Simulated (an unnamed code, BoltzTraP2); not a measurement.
# Band extrema and thermoelectric coefficients of NaN3, part 3 of 5

How do electrons and holes move in NaN3? Find the band edges, their curvature and the transport coefficients against doping.

unnamed code; DFT PBEsol, scalar-relativistic, plane waves, PAW.

So far, gap on the ground-state mesh (eV): step 2 (a first look on a coarse mesh) 0.610; step 3 (rough relaxation) 0.532; step 4 (relaxing the structure) 0.537; step 5 (tight relaxation) 0.537.

## 6. Bands over the whole zone

A mesh of 10×10×10 points at fixed density shows where the extrema lie and feeds the interpolation.

The input, input.yaml:

```yaml
crystal:
  lattice:
    - [3.0787895706, -2.9852190049, 0.0523689963]
    - [3.0787895706, 2.9852190049, 0.0523689963]
    - [-1.7751655696, 0.0, 4.3749351908]
  atoms:
    - { symbol: Na, position: [0.0, 0.0, 0.0] }
    - { symbol: "N", position: [0.0, 0.0, 0.5], spin: 1.77 }
    - { symbol: "N", position: [0.4395046129, 0.4395046129, 0.3806042441] }
    - { symbol: "N", position: [0.5604953871, 0.5604953871, 0.6193957559] }
kpoints:
  mp_grid: { grid: [8, 8, 8] }
  band_path:
    path:
      - [[0.0, 0.0, 0.0], [0.0, 0.0, 0.5], [-0.39314863, 0.39314863, 0.5]]
      - [[-0.60685137, -0.39314863, 0.5], [-0.5, -0.5, 0.5], [0.0, 0.0, 0.0], [-0.5, 0.5, 0.0]]
      - [[-0.5, 0.0, 0.5], [0.0, 0.0, 0.0], [-0.5, 0.0, 0.0]]
    npoints: 8
hamiltonian:
  xc: pbesol
scf:
  occupations: { method: gaussian, width: 0.01 }
  n_extra_bands: 10
output:
  eigenvalues: true
  populations: true
  boltztrap: { nscf_kmesh: [10, 10, 10] }
magnetization:
  spin_polarized: true
checkpoint:
  read: start.run
  write: ck
  compress: false
  write_wavefunctions: false
  write_every: 100000
```

Command:

```
$ dft run input.yaml --threads 2 --pin off --max-ram 5120MiB --backend cpu --events-out ev --progress --plain --runs-dir out
```

Numbers of over 12 decimals in the logs are rounded to 6 here.

What it wrote:

```text
Warning: checkpoint.read: basis.xc_grid differs: saved 2, current 1 (points along each axis for each point of the dense box; where the key is left out runs that use forces, runs that use the stress, dielectric runs by a finite field, finite-displacement phonons, runs of phonons.displacement_patterns under a GGA or a meta-GGA, phonons by method: dfpt, dielectric runs by the response, runs on support functions, runs on [...]
[...]
Crystal: 4 atoms, lattice volume = 80.974 Å³
Basis set: ecut = 420 eV, 1585 PW (Γ)
Bands: 22, of which v1, the nominal top of the filled ones, is band 12 counted from 1 (11 counted from 0)
Symmetry: 4 space group operations
[...]
k-points: 150 of 512
[...]
SCF iter   1: F=—  HF=-2607.700961 eV  |F-HF|=—  |Δ(HF+E_count)|=         —  Δρ=8.95e-7 (↑7.92e-7 ↓8.95e-7)  dr2=1.24e-9  dr2_m=1.32e-10  M=2.000 μB ∫|m|=2.058 μB  β_m=0.30  ethr=4.00e-7  ⟨swp⟩=3.4  Hψ=50701  notcnv=0
eigensolver tolerance schedule: the retry pair's looser diagonalisation over-reported the residual by 77556.25 of it (diagonalisation noise at an unbounded share of the residual, at the tolerance the schedule requests for it); recorded, not acted on — ethr = c·dr2/N_el stays at c = 1.0e-1
[...]
SCF iter   2: F=-2607.700961 eV  HF=-2607.700961 eV  |F-HF|=1.73e-9  |Δ(HF+E_count)|=   2.18e-8  Δρ=4.64e-7 (↑3.10e-7 ↓4.64e-7)  dr2=1.77e-10  dr2_m=3.93e-11  M=2.000 μB ∫|m|=2.058 μB  ethr=5.15e-12  ⟨swp⟩=5.9  Hψ=21680  notcnv=0
SCF 1 converged in 2 iterations: F = -2607.700961 eV  dr2 = 1.77e-10
[...]
NSCF: frozen V_eff on 59 k-points
[...]
SCF converged after 2 iterations
Magnetization: 2.0000 μB (13.0000 up, 11.0000 down)
Absolute magnetization: 2.0586 μB (∫|ρ↑−ρ↓|, with the PAW one-centre terms)
[...]
Per-site moments (μB) at R_I (Å): [(-0.00493995, 0.973781), (1.607008, 0.973781), (0.00387562, 0.455835), (0.00387562, 0.455835)]
Free energy (F): -2607.700961 eV
[...]
Internal energy: -2607.700961 eV  (E = F + TS)
E sigma→0 (E₀):  -2607.700961 eV
Fermi energy:    1.801573 eV
[...]
--- Band table (eV; the first three rows and the last of 300) ---
  k-point 0 ↑: bands = [... 8 lower, -6.0888, -5.2474, -0.3760, -0.3298, 0.2864, 3.1362, 3.1924, 4.9642, ... 6 higher]
  k-point 1 ↑: bands = [... 8 lower, -6.0997, -5.2051, -0.3801, -0.3314, 0.2172, 3.1884, 3.2229, 5.0511, ... 6 higher]
  k-point 2 ↑: bands = [... 8 lower, -6.1226, -5.1058, -0.3922, -0.3351, 0.0524, 3.2978, 3.3181, 5.2985, ... 6 higher]
  k-point 149 ↓: bands = [... 8 lower, -6.2352, -4.9868, 1.1493, 2.5835, 2.6845, 2.6871, 3.3816, 8.0423, ... 6 higher]
--- Löwdin populations: 4 sites ---
  site symbol       q [e]    m [muB]
     0     Na      8.3227    -0.0334
     1      N      5.6383     2.0557
     2      N      4.9227    -0.0092
     3      N      4.9227    -0.0092
  spilling = 0.008064 (of n_electrons = 24.000000)
```

It took 12 s on 2 threads of Intel Xeon 6975P-C (Granite Rapids), shared host; peak memory 0.68 GiB.

This step gave:

```
free energy : -2607.7010 eV
```

Electronic bands along the path, in eV, zero at the Fermi level of the run; # counts the bands kept:

```
     point  up #2  up #3  up #4  up #5  down #1  down #2  down #3  down #4
         Γ  -2.13  -1.51   1.33   1.39    -0.28     1.17     1.21     1.33
   halfway  -2.14  -1.75   1.50   1.52    -0.62     1.13     1.19     1.51
         A  -2.14  -1.97   1.60   1.71    -0.95     1.10     1.19     1.61
   halfway  -2.28  -2.01   1.54   1.67    -1.00     0.82     0.84     1.68
        I2  -2.32  -1.88   1.04   1.59    -0.77     0.68     0.81     1.22
 jump to I  -2.32  -1.88   1.04   1.59    -0.77     0.68     0.81     1.22
   halfway  -2.27  -1.83   0.93   1.57    -0.69     0.72     0.86     1.01
        M2  -2.25  -1.81   0.88   1.57    -0.65     0.78     0.88     0.89
   halfway  -2.21  -1.73   1.16   1.66    -0.61     0.60     0.85     1.34
         Γ  -2.13  -1.51   1.33   1.39    -0.28     1.17     1.21     1.33
   halfway  -2.28  -1.58   1.17   1.64    -0.42     0.64     0.82     1.20
         Y  -2.28  -1.51   0.96   1.51    -0.27     0.72     0.77     0.97
jump to L2  -2.37  -2.05   1.48   1.85    -1.05     0.29     0.83     1.68
   halfway  -2.26  -1.78   1.43   1.59    -0.68     0.63     0.97     1.54
         Γ  -2.13  -1.51   1.33   1.39    -0.28     1.17     1.21     1.33
   halfway  -2.25  -1.60   1.38   1.53    -0.45     0.63     0.97     1.57
        V2  -2.35  -1.69   1.42   1.67    -0.60     0.27     0.84     1.68
```

No band crosses the Fermi level on this path.

## 7. Curvature at the band edges

The curvature is taken from levels at small steps around each extremum, in 13 directions and at two step lengths.

input.yaml, the sections that differ from step 6:

```yaml
kpoints:
  mp_grid: { grid: [8, 8, 8] }
output:
  eigenvalues: true
  populations: true
  eigenstates:
    kpoints:
      - [0.0, -0.5, 0.0]
      - [0.003920037, -0.496079963, -0.002260211]
      - [-0.003800899, -0.496199101, 0.0]
      - [6.6678e-05, -0.499933322, 0.00557034]
      - [8.4243e-05, -0.494540474, -0.001598211]
      - [0.005459526, -0.499915757, -0.001598211]
      - [0.002819033, -0.497180967, 0.002340615]
      - [0.002724736, -0.497275264, -0.005537036]
      [... 151 more points cut here ...]
# crystal, hamiltonian, scf, magnetization, checkpoint: as in step 6
```

What it wrote:

```text
[...]
Crystal: 4 atoms, lattice volume = 80.974 Å³
Basis set: ecut = 420 eV, 1585 PW (Γ)
Bands: 22, of which v1, the nominal top of the filled ones, is band 12 counted from 1 (11 counted from 0)
Symmetry: 4 space group operations
[...]
k-points: 150 of 512
[...]
SCF iter   2: F=-2607.700961 eV  HF=-2607.700961 eV  |F-HF|=1.73e-9  |Δ(HF+E_count)|=   2.18e-8  Δρ=4.64e-7 (↑3.10e-7 ↓4.64e-7)  dr2=1.77e-10  dr2_m=3.93e-11  M=2.000 μB ∫|m|=2.058 μB  ethr=5.15e-12  ⟨swp⟩=5.9  Hψ=21680  notcnv=0
SCF 1 converged in 2 iterations: F = -2607.700961 eV  dr2 = 1.77e-10
[...]
SCF converged after 2 iterations
Magnetization: 2.0000 μB (13.0000 up, 11.0000 down)
Absolute magnetization: 2.0586 μB (∫|ρ↑−ρ↓|, with the PAW one-centre terms)
[...]
Per-site moments (μB) at R_I (Å): [(-0.00493995, 0.973781), (1.607008, 0.973781), (0.00387562, 0.455835), (0.00387562, 0.455835)]
Free energy (F): -2607.700961 eV
[...]
Internal energy: -2607.700961 eV  (E = F + TS)
E sigma→0 (E₀):  -2607.700961 eV
Fermi energy:    1.801573 eV
[...]
--- Band table (eV; the first three rows and the last of 300) ---
  k-point 0 ↑: bands = [... 8 lower, -6.0888, -5.2474, -0.3760, -0.3298, 0.2864, 3.1362, 3.1924, 4.9642, ... 6 higher]
  k-point 1 ↑: bands = [... 8 lower, -6.0997, -5.2051, -0.3801, -0.3314, 0.2172, 3.1884, 3.2229, 5.0511, ... 6 higher]
  k-point 2 ↑: bands = [... 8 lower, -6.1226, -5.1058, -0.3922, -0.3351, 0.0524, 3.2978, 3.3181, 5.2985, ... 6 higher]
  k-point 149 ↓: bands = [... 8 lower, -6.2352, -4.9868, 1.1493, 2.5835, 2.6845, 2.6871, 3.3816, 8.0423, ... 6 higher]
--- Löwdin populations: 4 sites ---
  site symbol       q [e]    m [muB]
     0     Na      8.3227    -0.0334
     1      N      5.6383     2.0557
     2      N      4.9227    -0.0092
     3      N      4.9227    -0.0092
  spilling = 0.008064 (of n_electrons = 24.000000)
```

Wall time 7.7 s (2 threads); peak memory 0.65 GiB; 15 s of CPU time.

This step gave:

| Quantity | Value |
| --- | --- |
| gap | 0.5371 eV |
| least direct gap at the extrema | 0.8727 eV |

Principal masses from central differences at 0.008 and 0.03 1/Å; none where several bands meet, where no mass tensor could be fitted or where the gap at the point is too small for a parabola. Band extrema:

| band | point | k1 | k2 | k3 | valleys in the zone | degeneracy | E - E_VBM (eV) | direct gap there (eV) | m1 (m_e) | m2 (m_e) | m3 (m_e) | DOS mass of one valley (m_e) | conductivity mass (m_e) | non-parabolicity (1/eV) |
| --- | --- | --- | --- | --- | --- | --- | --- | --- | --- | --- | --- | --- | --- | --- |
| conduction | V | 0 | -0.5 | 0 | 2 | 1 | 0.5371 | 0.8727 | 1.26 | 2.21 | 64.3 | 5.64 | 2.38 | - |
| valence | Y | -0.5 | -0.5 | 0 | 1 | 1 | 0 | 0.9862 | 0.791 | 2.75 | 5.12 | 2.23 | 1.65 | - |
| valence | Γ | 0 | 0 | 0 | 1 | 1 | -0.0068 | 1.449 | 1.07 | 2.35 | 2.76 | 1.91 | 1.75 | - |

Cartesian directions of the cell. Directional masses, by row:

```csv
band,point,branch from the edge,offset from the edge (eV),m along 100 (m_e),m along 010 (m_e),m along 001 (m_e),m along 110 (m_e),m along 101 (m_e),m along 011 (m_e),m along 111 (m_e)
conduction,V,1,0,1.4,1.88,-,1.3,2.58,3.72,1.89
valence,Y,1,0,1.02,2.78,2.11,1.49,3.89,2.36,3.38
valence,Γ,1,0,2.17,2.77,1.12,2.36,1.85,1.62,2.11
```

The band alignment (eV, zero at the valence-band maximum):

|  | energy (eV) |
| --- | --- |
| conduction V | 0.54 |
| valence Y | 0.00 |
| valence Γ | -0.01 |

The refined gap is 0.537 eV, within a few meV of the value on the ground-state mesh.

(Part 3 of 5 ends here.)

[Launcher and loader lines and one remark on files are left out of these logs.]

[Logs are printed without paths, hosts, clocks, repeated set-up lines and the standing remarks that a program may print on its own settings, such as how far it seeks lower states.]

[Hosts, paths, dates, database ids (printed as entryN), source tags and the programs' standing remarks are cut or masked in the printed files.]
